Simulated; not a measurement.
# Angle-resolved view of the (100) face of CsCl-type TiFe (8-atom slab), part 4 of 5

Aim: the bands that angle-resolved photoemission would see on the (100) face of CsCl-type TiFe (8-atom slab), and the vacuum level.

DFT, PBEsol, plane-wave PAW, default files, scalar-relativistic.

So far, work function, upper face (eV): step 3 (relaxing the atoms) 4.28.

## 4. Layer-resolved bands, DOS and potential (continued)

Peaks of A(k,E) at the labelled points: for each region the eleven nearest the zero at most, each over 6 % of that point's highest, and the highest may be left out; weight and spread sum the levels within three half widths or 0.3 eV, so near peaks share levels. Peaks of the spectral function, the first 40 of 112 rows:

| point | weight on | E (eV) | A (1/eV) | weight near the peak | rms spread of levels (eV) |
| --- | --- | --- | --- | --- | --- |
| M | total | -1.36 | 8.593 | 5 | 0.182 |
| M | total | -1.18 | 11.13 | 5 | 0.179 |
| M | total | -0.88 | 12.65 | 4 | 0.058 |
| M | total | -0.8 | 12.59 | 5 | 0.141 |
| M | total | -0.5 | 7.817 | 4 | 0.168 |
| M | total | -0.42 | 7.803 | 2 | 0.058 |
| M | total | 0.02 | 28.86 | 11 | 0.101 |
| M | total | 0.44 | 18.03 | 8 | 0.119 |
| M | top | -1.8 | 6 | 3.584 | 0.145 |
| M | top | -1.36 | 4.73 | 2.003 | 0.124 |
| M | top | -1.18 | 5.009 | 2.178 | 0.157 |
| M | top | -0.78 | 5.861 | 2.45 | 0.149 |
| M | top | -0.5 | 5.815 | 3.098 | 0.165 |
| M | top | -0.42 | 5.81 | 1.941 | 0.058 |
| M | top | 0 | 3.596 | 0.86 | 0.027 |
| M | top | 0.5 | 1.213 | 0.248 | 0.056 |
| M | middle | -3.96 | 4.641 | 1.142 | 0.009 |
| M | middle | -3.38 | 5.481 | 1.356 | 0.014 |
| M | middle | -2.86 | 1.368 | 0.19 | 0.005 |
| M | middle | -2.48 | 4.369 | 1.94 | 0.114 |
| M | middle | -2.04 | 14.72 | 6.802 | 0.132 |
| M | middle | -1.18 | 2.212 | 0.946 | 0.149 |
| M | middle | -0.9 | 3.26 | 1.303 | 0.154 |
| M | middle | 0.06 | 12.42 | 4.309 | 0.091 |
| M | middle | 0.44 | 8.682 | 2.753 | 0.087 |
| M | bottom | -3.96 | 0.797 | 0.165 | 0.009 |
| M | bottom | -3.38 | 4.077 | 1.012 | 0.015 |
| M | bottom | -2.88 | 3.905 | 0.875 | 0.005 |
| M | bottom | -2.48 | 4.027 | 2.616 | 0.13 |
| M | bottom | -2.18 | 13.27 | 4.221 | 0.113 |
| M | bottom | -1.74 | 5.824 | 2.395 | 0.12 |
| M | bottom | -1.18 | 2.395 | 1.131 | 0.139 |
| M | bottom | -0.9 | 3.583 | 1.453 | 0.154 |
| M | bottom | -0.02 | 10.9 | 2.831 | 0.023 |
| M | bottom | 0.32 | 6.647 | 2.307 | 0.135 |
| Γ | total | -3.5 | 12.75 | 7 | 0.159 |
| Γ | total | -3.18 | 17.25 | 7 | 0.133 |
| Γ | total | -2.86 | 9.632 | 6 | 0.207 |
| Γ | total | -2.66 | 8.264 | 4 | 0.125 |
| Γ | total | -2.22 | 5.338 | 2 | 0.145 |

The DOS has structure finer than the step of the table below, so its rows give means over 0.5 eV, whole bins alone (the curve runs from -8.97 to 0.625 eV). Peaks (eV: height): total -1.18: 18.8; Fe 3d -1.18: 13.3; Ti 3d -3.17: 3.37, -1.98: 4.26; Ti 4s -5.08: 0.688, -4.38: 0.752, -3.08: 1.16, -1.07: 0.635; Fe 4s -5.88: 0.370, -3.77: 1.26, -1.27: 0.447, 0.33: 0.415.

* holds the states left over by the projection beside any projected weight of its own, shared among the starred shells. DOS against E, zero at the Fermi level; means over each step; values in states/eV/cell:

| E (eV) | total | Fe 3d | Ti 3d | Ti 4s | Fe 4s | Ti 4p* | Fe 4p* |
| --- | --- | --- | --- | --- | --- | --- | --- |
| -8.0 | 0 | 0 | 0 | 0 | 0 | 0 | 0 |
| -7.5 | 0.00950 | 0 | 8.8e-6 | 0.00639 | 0.00304 | 4.0e-5 | 1.9e-5 |
| -7.0 | 0.238 | 2.2e-4 | 4.4e-4 | 0.157 | 0.0777 | 0.00152 | 6.4e-4 |
| -6.5 | 0.452 | 0.00169 | 0.00308 | 0.284 | 0.156 | 0.00531 | 0.00209 |
| -6.0 | 0.761 | 0.00790 | 0.0131 | 0.447 | 0.276 | 0.0124 | 0.00480 |
| -5.5 | 0.761 | 0.0179 | 0.0276 | 0.411 | 0.284 | 0.0149 | 0.00571 |
| -5.0 | 1.36 | 0.0598 | 0.0814 | 0.658 | 0.518 | 0.0290 | 0.0114 |
| -4.5 | 1.68 | 0.171 | 0.211 | 0.627 | 0.620 | 0.0358 | 0.0138 |
| -4.0 | 3.66 | 0.806 | 0.993 | 0.673 | 1.10 | 0.0575 | 0.0235 |
| -3.5 | 5.91 | 2.35 | 1.80 | 0.742 | 0.918 | 0.0615 | 0.0401 |
| -3.0 | 10.7 | 5.64 | 3.15 | 1.09 | 0.642 | 0.113 | 0.0935 |
| -2.5 | 10.9 | 6.66 | 2.93 | 0.586 | 0.456 | 0.153 | 0.130 |
| -2.0 | 15.9 | 11.2 | 3.93 | 0.143 | 0.239 | 0.219 | 0.191 |
| -1.5 | 17.3 | 12.1 | 3.97 | 0.310 | 0.353 | 0.294 | 0.263 |
| -1.0 | 15.5 | 10.9 | 3.02 | 0.562 | 0.364 | 0.328 | 0.299 |
| -0.5 | 7.25 | 4.50 | 1.68 | 0.369 | 0.243 | 0.234 | 0.224 |
| 0.0 | 7.79 | 4.29 | 2.62 | 0.245 | 0.258 | 0.191 | 0.186 |

This run's widths, added to any smearing of the DOS itself: Gaussian 0.6 eV, Lorentzian 0.05 eV plus 0.05 an eV of depth. Intensity against binding energy, zero at the Fermi level; values in % of the maximum within 13 eV:

| binding energy (eV) | 21.2 eV | 60 eV | 400 eV | 1486.7 eV | 8047.8 eV |
| --- | --- | --- | --- | --- | --- |
| -1.0 | 0.922 | 0.923 | 0.886 | 0.906 | 1.23 |
| -0.5 | 3.20 | 3.50 | 3.11 | 3.02 | 3.53 |
| 0.0 | 24.0 | 27.5 | 23.5 | 22.3 | 24.8 |
| 0.5 | 48.6 | 53.1 | 49.7 | 49.0 | 56.5 |
| 1.0 | 83.9 | 87.6 | 87.3 | 87.5 | 89.3 |
| 1.5 | 99.9 | 99.4 | 99.4 | 99.2 | 90.2 |
| 2.0 | 90.8 | 86.6 | 86.5 | 86.6 | 77.4 |
| 2.5 | 69.0 | 61.7 | 60.6 | 63.1 | 84.4 |
| 3.0 | 56.7 | 46.3 | 45.1 | 49.8 | 99.0 |
| 3.5 | 34.9 | 26.5 | 25.2 | 30.8 | 96.2 |
| 4.0 | 16.6 | 11.3 | 10.9 | 16.8 | 86.9 |
| 4.5 | 6.51 | 4.35 | 4.56 | 9.25 | 65.0 |
| 5.0 | 2.82 | 1.95 | 2.28 | 6.09 | 51.1 |
| 5.5 | 1.51 | 1.08 | 1.37 | 4.22 | 37.8 |
| 6.0 | 0.926 | 0.681 | 0.930 | 3.18 | 29.6 |
| 6.5 | 0.600 | 0.456 | 0.632 | 2.17 | 20.2 |
| 7.0 | 0.405 | 0.319 | 0.416 | 1.26 | 11.2 |
| 7.5 | 0.286 | 0.235 | 0.266 | 0.581 | 4.26 |
| 8.0 | 0.221 | 0.186 | 0.194 | 0.319 | 1.77 |
| 8.5 | 0.181 | 0.154 | 0.157 | 0.231 | 1.09 |

Maxima picked by a test of local sharpness, so broad peaks and shoulders can be missing; peaks within 0.45 eV of a curve's cut are left out. Valence peaks, by row:

| photon energy (eV) | binding energy (eV) | height (% of the maximum within 13 eV) | main shell | its share (%) |
| --- | --- | --- | --- | --- |
| 21.2 | 1.5 | 100 | Fe 3d | 55.62 |
| 60 | 1.4 | 100 | Fe 3d | 82.31 |
| 400 | 1.4 | 100 | Fe 3d | 91.46 |
| 1487 | 1.4 | 100 | Fe 3d | 89.5 |
| 8048 | 3.15 | 100 | Fe 4s | 44.9 |
| 8048 | 1.25 | 95.6 | Fe 3d | 52.48 |

The planar mean, electrostatic potential oscillates, so the rows of the table below give means over windows of 1.46 Å about each position, cut where the curve ends. Its maxima inside the range that stand out by 2 % of the span (Å: eV): 7.3: -6.77, 8.8: -6.87, 10.1: -8.03, 11.6: -6.74, 13.0: -8.46, 14.5: -5.92. Its minima: 6.4: -10.5, 8.0: -11.3, 9.5: -10.4, 10.8: -11.4, 12.4: -10.3, 13.8: -11.4, 16.2: -11.8.

From the Fermi level. Table of planar mean, electrostatic potential by z; means over each step:

| z (Å) | planar mean, electrostatic potential (eV) |
| --- | --- |
| 0.73 | 3.92 |
| 2.19 | 3.86 |
| 3.65 | 3.71 |
| 5.11 | 0.876 |
| 6.57 | -8.65 |
| 8.03 | -9.13 |
| 9.49 | -9.01 |
| 10.95 | -9.33 |
| 12.41 | -9.06 |
| 13.87 | -9.14 |
| 15.33 | -9.81 |
| 16.79 | -6.89 |
| 18.25 | 3.59 |
| 19.71 | 4.24 |
| 21.17 | 4.26 |
| 22.63 | 4.17 |

Shapes are the site's partial DOS without matrix elements, which overweights lines from ligand s bands. Intensity against emission energy less the core level's binding energy, zero at the Fermi level; read off at these points; values in % of the unpolarised maximum:

| emission energy less the core level's binding energy (eV) | Fe L-alpha | Ti L-alpha |
| --- | --- | --- |
| -8.50 | 0.496 | 0.470 |
| -8.00 | 0.589 | 0.569 |
| -7.50 | 0.713 | 0.710 |
| -7.00 | 0.886 | 0.928 |
| -6.50 | 1.14 | 1.30 |
| -6.00 | 1.56 | 1.97 |
| -5.50 | 2.28 | 3.28 |
| -5.00 | 3.71 | 6.20 |
| -4.50 | 6.98 | 13.6 |
| -4.00 | 14.4 | 29.0 |
| -3.50 | 28.8 | 51.5 |
| -3.00 | 48.1 | 72.5 |
| -2.50 | 68.3 | 84.1 |
| -2.00 | 90.0 | 96.4 |
| -1.68 | 98.6 | 99.9 |
| -1.50 | 99.9 | 98.2 |
| -1.00 | 86.0 | 79.1 |
| -0.50 | 54.2 | 53.6 |
| 0.00 | 26.6 | 30.1 |
| 0.50 | 9.81 | 9.39 |
| 1.00 | 4.08 | 3.07 |

Shapes are the site's partial DOS without matrix elements, which overweights lines from ligand s bands. Emission peaks, by row:

| line | energy (eV) | height (%) |
| --- | --- | --- |
| Fe L-alpha | -1.5 | 100 |
| Ti L-alpha | -1.7 | 100 |

Recipe: projected DOS times atomic cross section and asymmetry factor (unpolarised light, 45° from the beam), occupied states only, Fermi edge at 300 K, a Lorentzian width of 0.05 eV growing by 0.05 eV per eV of binding energy, and a resolution of 0.6 eV. Each atom is damped by exp[−depth/(λ cos θ)], θ = 0° from the normal, λ from the universal curve. Curves are cut 10 eV under the photon energy, above any shell that the free atom's threshold puts out of reach, or at the lower edge of the window: 9 eV at 21.2 eV, 9 eV at 60 eV, 9 eV at 400 eV, 9 eV at 1486.7 eV and 9 eV at 8047.8 eV. A star in tables and legends marks shells that hold the states left over by the projection (2.6 % of the filled ones), a stand-in for orbitals that the files don't project on. Matrix elements of the solid and inelastic losses aren't modelled, nor non-dipole terms, which matter above 3 keV.

How the area divides among the shells (%):

| shell | 21.2 eV | 60 eV | 400 eV | 1486.7 eV | 8047.8 eV |
| --- | --- | --- | --- | --- | --- |
| Fe 4s | 0.2 | 0.2 | 1.0 | 6.3 | 42.3 |
| Fe 3d | 50.3 | 78.5 | 88.5 | 80.9 | 26.4 |
| Ti 4s | 0.4 | 0.2 | 0.8 | 4.7 | 28.1 |
| Ti 3d | 48.9 | 21.0 | 9.6 | 7.4 | 1.9 |

Cross sections used, in Mb an electron:

| shell | 21.2 eV | 60 eV | 400 eV | 1486.7 eV | 8047.8 eV |
| --- | --- | --- | --- | --- | --- |
| Fe 4s | 0.051 | 0.045 | 0.0034 | 3.2e-4 | 7.8e-6 |
| Fe 3d | 0.89 | 1.3 | 0.031 | 3.9e-4 | 4.3e-7 |
| Ti 4s | 0.081 | 0.043 | 0.0027 | 2.3e-4 | 4.7e-6 |
| Ti 3d | 2.5 | 1.2 | 0.0092 | 9.2e-5 | 7.8e-8 |

Regions along c: top from 14.5 to 20.5 Å, middle from 9.5 to 13.5 Å, bottom from 2.5 to 8.7 Å.

The largest force component on a free atom is 0.023 eV/Å, so the atoms are at rest for these settings too. At the Fermi level the DOS is 7.72 states/eV a cell, and on the broadened curves Fe 3d holds 58 % of the total there.

## 5. Core holes

System of this step: TiFe. The cell holds 32 atoms: 16 Fe and 16 Ti. Cell: a = 5.952 Å, b = 5.952 Å, c = 23.416 Å, α = 90.0°, β = 90.0°, γ = 90.0°. It derives from TiFe. How the cell was made: stoichiometric; faces unlike. Regions: L1, 4 atoms (4 Fe); L2, 4 atoms (4 Ti); L3, 4 atoms (4 Fe); mid, 8 atoms (4 Ti and 4 Fe); rest, 12 atoms (8 Ti and 4 Fe). Vacuum lies along c.

Core levels are what XPS measures. Each chosen atom gets a core hole in a self-consistent pass of its own, in a cell repeated 2×2×1 to part the hole from its images.

input.yaml

```yaml
crystal:
  lattice:
    - [5.952, 0.0, 0.0]
    - [0.0, 5.952, 0.0]
    - [0.0, 0.0, 23.416]
  atoms:
    - { symbol: Fe, position: [0.5, 0.5, 0.7035955358], spin: 3.0 }
    - { symbol: Fe, position: [0.5, 1.0, 0.7035955358], spin: 3.0 }
    - { symbol: Fe, position: [1.0, 0.5, 0.7035955358], spin: 3.0 }
    - { symbol: Fe, position: [1.0, 1.0, 0.7035955358], spin: 3.0 }
    - { symbol: Ti, position: [0.25, 0.25, 0.6523234518], spin: 1.0 }
    - { symbol: Ti, position: [0.25, 0.75, 0.6523234518], spin: 1.0 }
    - { symbol: Ti, position: [0.75, 0.25, 0.6523234518], spin: 1.0 }
    - { symbol: Ti, position: [0.75, 0.75, 0.6523234518], spin: 1.0 }
    - { symbol: Fe, position: [0.5, 0.5, 0.5866868785], spin: 3.0 }
    - { symbol: Fe, position: [0.5, 1.0, 0.5866868785], spin: 3.0 }
    - { symbol: Fe, position: [1.0, 0.5, 0.5866868785], spin: 3.0 }
    - { symbol: Fe, position: [1.0, 1.0, 0.5866868785], spin: 3.0 }
    - { symbol: Ti, position: [0.25, 0.25, 0.5282401419], spin: 1.0 }
    - { symbol: Ti, position: [0.25, 0.75, 0.5282401419], spin: 1.0 }
    - { symbol: Ti, position: [0.75, 0.25, 0.5282401419], spin: 1.0 }
    - { symbol: Ti, position: [0.75, 0.75, 0.5282401419], spin: 1.0 }
    - { symbol: Fe, position: [0.5, 0.5, 0.4646358181], spin: 3.0 }
    - { symbol: Fe, position: [0.5, 1.0, 0.4646358181], spin: 3.0 }
    - { symbol: Fe, position: [1.0, 0.5, 0.4646358181], spin: 3.0 }
    - { symbol: Fe, position: [1.0, 1.0, 0.4646358181], spin: 3.0 }
    - { symbol: Ti, position: [0.25, 0.25, 0.40468056], spin: 1.0 }
    - { symbol: Ti, position: [0.25, 0.75, 0.40468056], spin: 1.0 }
    - { symbol: Ti, position: [0.75, 0.25, 0.40468056], spin: 1.0 }
    - { symbol: Ti, position: [0.75, 0.75, 0.40468056], spin: 1.0 }
    - { symbol: Fe, position: [0.5, 0.5, 0.341134267], spin: 3.0 }
    - { symbol: Fe, position: [0.5, 1.0, 0.341134267], spin: 3.0 }
    - { symbol: Fe, position: [1.0, 0.5, 0.341134267], spin: 3.0 }
    - { symbol: Fe, position: [1.0, 1.0, 0.341134267], spin: 3.0 }
    - { symbol: Ti, position: [0.25, 0.25, 0.277587974], spin: 1.0 }
    - { symbol: Ti, position: [0.25, 0.75, 0.277587974], spin: 1.0 }
    - { symbol: Ti, position: [0.75, 0.25, 0.277587974], spin: 1.0 }
    - { symbol: Ti, position: [0.75, 0.75, 0.277587974], spin: 1.0 }
magnetization:
  spin_polarized: true
kpoints:
  mp_grid: { grid: [6, 6, 1] }
scf:
  occupations: { method: fermi_dirac, width: 0.05 }
  n_extra_bands: 8
hamiltonian:
  xc: pbesol
  pseudopotentials: { kind: paw }
output:
  forces: true
  write_potential: true
  volumetric_format: []
  core_levels: { shells: { Ti: "2p", Fe: "2p" }, counted_from: fermi_level }
efield:
  axis: 3
  dipole_correction: true
```

Command:

```console
> dft run input.yaml --threads 4 --pin off --max-ram 14336MiB --backend cpu --events-out ev --progress --plain --runs-dir out
```

Numbers of over 12 decimals in the logs are rounded to 6 here.

The log of the run:

```text
Error: inconsistent input (scf.n_extra_bands): n_bands = 232 cannot host the net starting moment |Σ_I m_I| = 64.0000 μB: with N_el = 448 the majority spin channel must hold (N_el + |M|)/2 = 256.0000 electrons at no more than one per band — at least 256 bands (232 bands cap the reachable moment at 2·n_bands − N_el = 16.0000 μB); raise scf.n_extra_bands until at least 256 bands are solved (omitted, it auto-derives to 308) or lower the seeds (crystal.atoms[].spin / magnetization.per_species / magnetization.initial_magnetization)
```

Run time: 0.11 s. Hardware: 4 threads of Arm Neoverse V1, shared host; peak memory 0.09 GiB.

The run ended with an error.

The program's message: “Error: inconsistent input (scf.n_extra_bands): n_bands = 232 cannot host the net starting moment |Σ_I m_I| = 64.0000 μB: with N_el = 448 the majority spin channel must hold (N_el + |M|)/2 = 256.0000 e …”

## 6. A slab without images along the normal

System of this step: TiFe. The cell holds 8 atoms: 4 Fe and 4 Ti. Its edges and angles: a = 2.976 Å, b = 2.976 Å, c = 23.416 Å, α = 90.0°, β = 90.0°, γ = 90.0°. It derives from TiFe. How the cell was made: stoichiometric; faces unlike. Regions: L1, 1 atom (1 Fe); L2, 1 atom (1 Ti); L3, 1 atom (1 Fe); mid, 2 atoms (1 Ti and 1 Fe); rest, 3 atoms (2 Ti and 1 Fe). Vacuum lies along c.

Cutting the Coulomb interaction along the normal removes the images by another route.

input.yaml

```yaml
crystal:
  lattice:
    - [2.976, 0.0, 0.0]
    - [0.0, 2.976, 0.0]
    - [0.0, 0.0, 23.416]
  atoms:
    - { symbol: Fe, position: [1.0, 1.0, 0.7035955358], spin: 3.0 }
    - { symbol: Ti, position: [0.5, 0.5, 0.6523234518], spin: 1.0 }
    - { symbol: Fe, position: [1.0, 1.0, 0.5866868785], spin: 3.0 }
    - { symbol: Ti, position: [0.5, 0.5, 0.5282401419], spin: 1.0 }
    - { symbol: Fe, position: [1.0, 1.0, 0.4646358181], spin: 3.0 }
    - { symbol: Ti, position: [0.5, 0.5, 0.40468056], spin: 1.0 }
    - { symbol: Fe, position: [1.0, 1.0, 0.341134267], spin: 3.0 }
    - { symbol: Ti, position: [0.5, 0.5, 0.277587974], spin: 1.0 }
  periodic: [true, true, false]
magnetization:
  spin_polarized: true
kpoints:
  mp_grid: { grid: [12, 12, 1] }
scf:
  occupations: { method: fermi_dirac, width: 0.05 }
  n_extra_bands: 8
hamiltonian:
  xc: pbesol
  pseudopotentials: { kind: paw }
output:
  forces: true
  write_potential: true
  volumetric_format: []
  dos:
    projected: true
    de: 0.05
    e_range: [-30, 12]
    method: { smearing: { sigma: 0.15, scheme: gaussian } }
```

The log of the run:

```text
Warning: crystal.periodic: the lattice vector that does not repeat stood 0.000° off the slab's normal, 23.416 Å along it as the deck builds it. The run solves the slab on a vector along the normal, 43.751 Å long, with every atom where it was (on the deck's vector they left 13.44 Å outside them, and the widest stretch free of ions among them is 1.54 Å). A fractional position that the run reports is one of the run's ce [...]
[...]
crystal.periodic: the lattice vector that does not repeat stood 0.000° off the slab's normal, 23.416 Å along it as the deck builds it. The run solves the slab on a vector along the normal, 43.751 Å long, with every atom where it was (on the deck's vector they left 13.44 Å outside them, and the widest stretch free of ions among them is 1.54 Å). A fractional position that the run reports is one of the run's cell, which [...]
[...]
Crystal: 8 atoms, lattice volume = 387.482 Å³
Basis set: ecut = 420 eV, 7335 PW (Γ), exchange–correlation on 40×40×600 points (8 copies of the dense FFT grid, shifted against one another)
Bands: 64, of which v1, the nominal top of the filled ones, is band 56 counted from 1 (55 counted from 0)
Symmetry: 8 space group operations
[...]
k-points: 28 of 144
[...]
Starting moments: Σ|m| = 16 μB on 8 of 8 sites
[...]
SCF iter   1: F=—  HF=-27691.652672 eV  |F-HF|=—  |Δ(HF+E_count)|=         —  Δρ=7.85e-2 (↑7.85e-2 ↓5.98e-2)  dr2=8.49e1  dr2_m=1.49e1  M=4.274 μB ∫|m|=6.915 μB  β_m=0.30  ethr=3.10e-3  ⟨swp⟩=9.7  Hψ=23940  notcnv=0
[...]
SCF iter  53: F=-27690.898358 eV  HF=-27690.898358 eV  |F-HF|=2.44e-9  |Δ(HF+E_count)|=   3.75e-9  Δρ=4.44e-7 (↑3.60e-7 ↓4.44e-7)  dr2=3.06e-9  dr2_m=1.06e-10  M=0.268 μB ∫|m|=3.280 μB  ethr=2.47e-11  ⟨swp⟩=9.2  Hψ=24555  notcnv=0
SCF 1 converged in 53 iterations: F = -27690.898358 eV  dr2 = 3.06e-9
[...]
SCF iter   4: F=—  HF=-27690.898614 eV  |F-HF|=—  |Δ(HF+E_count)|=   2.58e-1  Δρ=8.20e-4 (↑4.66e-4 ↓8.20e-4)  dr2=5.54e-2  dr2_m=3.45e-4  M=0.286 μB ∫|m|=3.427 μB  ethr=8.93e-7  ⟨swp⟩=1.8  Hψ=12705  notcnv=0
[...]
SCF converged after 53 iterations
[...]
Magnetization: 0.2681 μB (56.1341 up, 55.8659 down)
Absolute magnetization: 3.2938 μB (∫|ρ↑−ρ↓|, with the PAW one-centre terms)
[...]
Per-site moments (μB) at R_I (Å): [(1.542243, 0.999383), (-0.322659, 0.999383), (0.021225, 1.035476), (-0.045244, 1.035476), (0.032248, 1.043491), (-0.020756, 1.043491), (0.056832, 1.063133), (-0.526108, 1.063133)]
Free energy (F): -27690.898358 eV
[...]
Internal energy: -27690.834615 eV  (E = F + TS)
E sigma→0 (E₀):  -27690.866486 eV
Entropy (-TS):   -0.063743 eV (-7.968 meV/atom)
Fermi energy:    -4.067164 eV
[...]
--- Forces (eV/Å), atoms counted from 1 ---
  atom   1  Fe    -0.00000000     0.00000000    -0.02292847
  atom   2  Ti     0.00000000     0.00000000     0.01730514
  atom   3  Fe     0.00000000     0.00000000     0.00373765
  atom   4  Ti     0.00000000     0.00000000     0.00611466
  atom   5  Fe     0.00000000     0.00000000     0.00486668
  atom   6  Ti     0.00000000     0.00000000    -0.29496536
  atom   7  Fe     0.00000000     0.00000000    -0.77927477
  atom   8  Ti     0.00000000     0.00000000     1.06515059
  max |Σ_I F_I| component: 6.12e-6 eV/Å
--- Band table (eV; the first three rows and the last of 56) ---
  k-point 0 ↑: bands = [... 52 lower, -4.8619, -4.8619, -4.8034, -4.7609, -4.5123, -4.3673, -3.7831, -3.6607, ... 4 higher]
  k-point 1 ↑: bands = [... 52 lower, -4.8823, -4.8140, -4.7307, -4.6607, -4.6223, -4.1866, -3.8062, -3.5478, ... 4 higher]
  k-point 2 ↑: bands = [... 52 lower, -4.9817, -4.9201, -4.7570, -4.6837, -4.2792, -3.9587, -3.7271, -3.2772, ... 4 higher]
  k-point 27 ↓: bands = [... 52 lower, -4.0978, -4.0741, -4.0741, -3.9541, -3.8833, -3.7221, -3.6161, -3.5871, ... 4 higher]
  the weakly bound empty levels are not read free of the cell's end (no_gap_told)
```

Elapsed: 7.4 min, on 4 threads; peak memory 3.1 GiB.

Numbers from this step:

```yaml
fermi_energy: -4.067 eV
absolute_magnetization: 3.294 μB
site_moments: 1.542, -0.3227, 0.02122, -0.04524, 0.03225, -0.02076, 0.05683, -0.5261 μB
work_function_lower_face: 3.869 eV
```

Maxima picked by a test of local sharpness, so broad peaks and shoulders can be missing; peaks within 0.45 eV of a curve's cut are left out. Valence peaks, by row:

| photon energy (eV) | binding energy (eV) | height (% of the maximum within 13 eV) | main shell | its share (%) |
| --- | --- | --- | --- | --- |
| 21.2 | 1.55 | 100 | Fe 3d | 51.86 |
| 40.8 | 1.4 | 100 | Fe 3d | 73.62 |
| 1487 | 1.35 | 100 | Fe 3d | 88.07 |
| 2984 | 1.3 | 100 | Fe 3d | 77.53 |
| 5415 | 3.1 | 100 | Fe 4s | 40.65 |
| 5415 | 1.25 | 99.73 | Fe 3d | 56.5 |

The planar mean, electrostatic potential oscillates, so the rows of the table below give means over windows of 1.46 Å about each position, cut where the curve ends. Its maxima inside the range that stand out by 2 % of the span (Å: eV): 7.3: -6.71, 8.8: -6.83, 10.2: -8.04, 11.7: -6.70, 13.0: -8.46, 14.4: -6.01, 31.8: 4.27. Its minima: 6.6: -10.5, 8.0: -11.3, 9.5: -10.4, 10.8: -11.3, 12.4: -10.4, 13.7: -11.4, 16.3: -11.8.

From the Fermi level. The planar mean, electrostatic potential by z; means over each step:

| z (Å) | planar mean, electrostatic potential (eV) |
| --- | --- |
| 0.73 | 3.87 |
| 2.19 | 3.86 |
| 3.65 | 3.71 |
| 5.11 | 0.880 |
| 6.57 | -8.65 |
| 8.03 | -9.13 |
| 9.49 | -9.01 |
| 10.95 | -9.33 |
| 12.41 | -9.06 |
| 13.87 | -9.14 |
| 15.33 | -9.81 |
| 16.79 | -6.90 |
| 18.25 | 3.60 |
| 19.71 | 4.24 |
| 21.17 | 4.26 |
| 22.63 | 4.27 |
| 24.09 | 4.27 |
| 25.55 | 4.27 |
| 27.01 | 4.27 |
| 28.47 | 4.27 |
| 29.93 | 4.27 |
| 31.39 | 4.27 |
| 32.85 | 4.19 |
| 34.31 | 3.89 |
| 35.77 | 3.87 |
| 37.23 | 3.87 |
| 38.69 | 3.87 |
| 40.15 | 3.87 |
| 41.61 | 3.87 |
| 43.07 | 3.87 |

Spectra as before, but with a recipe of its own (widths, and in some runs the light), which changes peak heights and what is resolved: Gaussian 0.45 eV, Lorentzian 0.2 eV plus 0.03 times the binding energy, unpolarised light, analyser at 90°, emission 0° from the normal, Fermi edge at 300 K; some photon energies differ too.

Side by side:

| quantity | this run | base run | difference |
| --- | --- | --- | --- |
| work function, upper face (eV) | 4.2652 | 4.2651 | 1.0e-4 |
| work function, lower face (eV) | 3.869 | 3.8674 | 0.00160 |
| DOS at the Fermi level (states/eV/cell) | 7.7242 | 7.7241 | 1.0e-4 |

The work function move by 0.00 eV at most against the base run, and the converged energy is the same to the last digits.

(Continued in part 5 of 5.)

[Logs are printed without paths, hosts, clocks, repeated set-up lines and the standing remarks that a program may print on its own settings, such as how far it seeks lower states.]

[Hosts, paths, dates, database ids (printed as entryN), source tags and the programs' standing remarks are cut or masked in the printed files.]

[Maps of the electrostatic potential energy from the program leave out the sawtooth potential of an applied field or a dipole correction, so their vacuum need not be flat; work functions include it.]
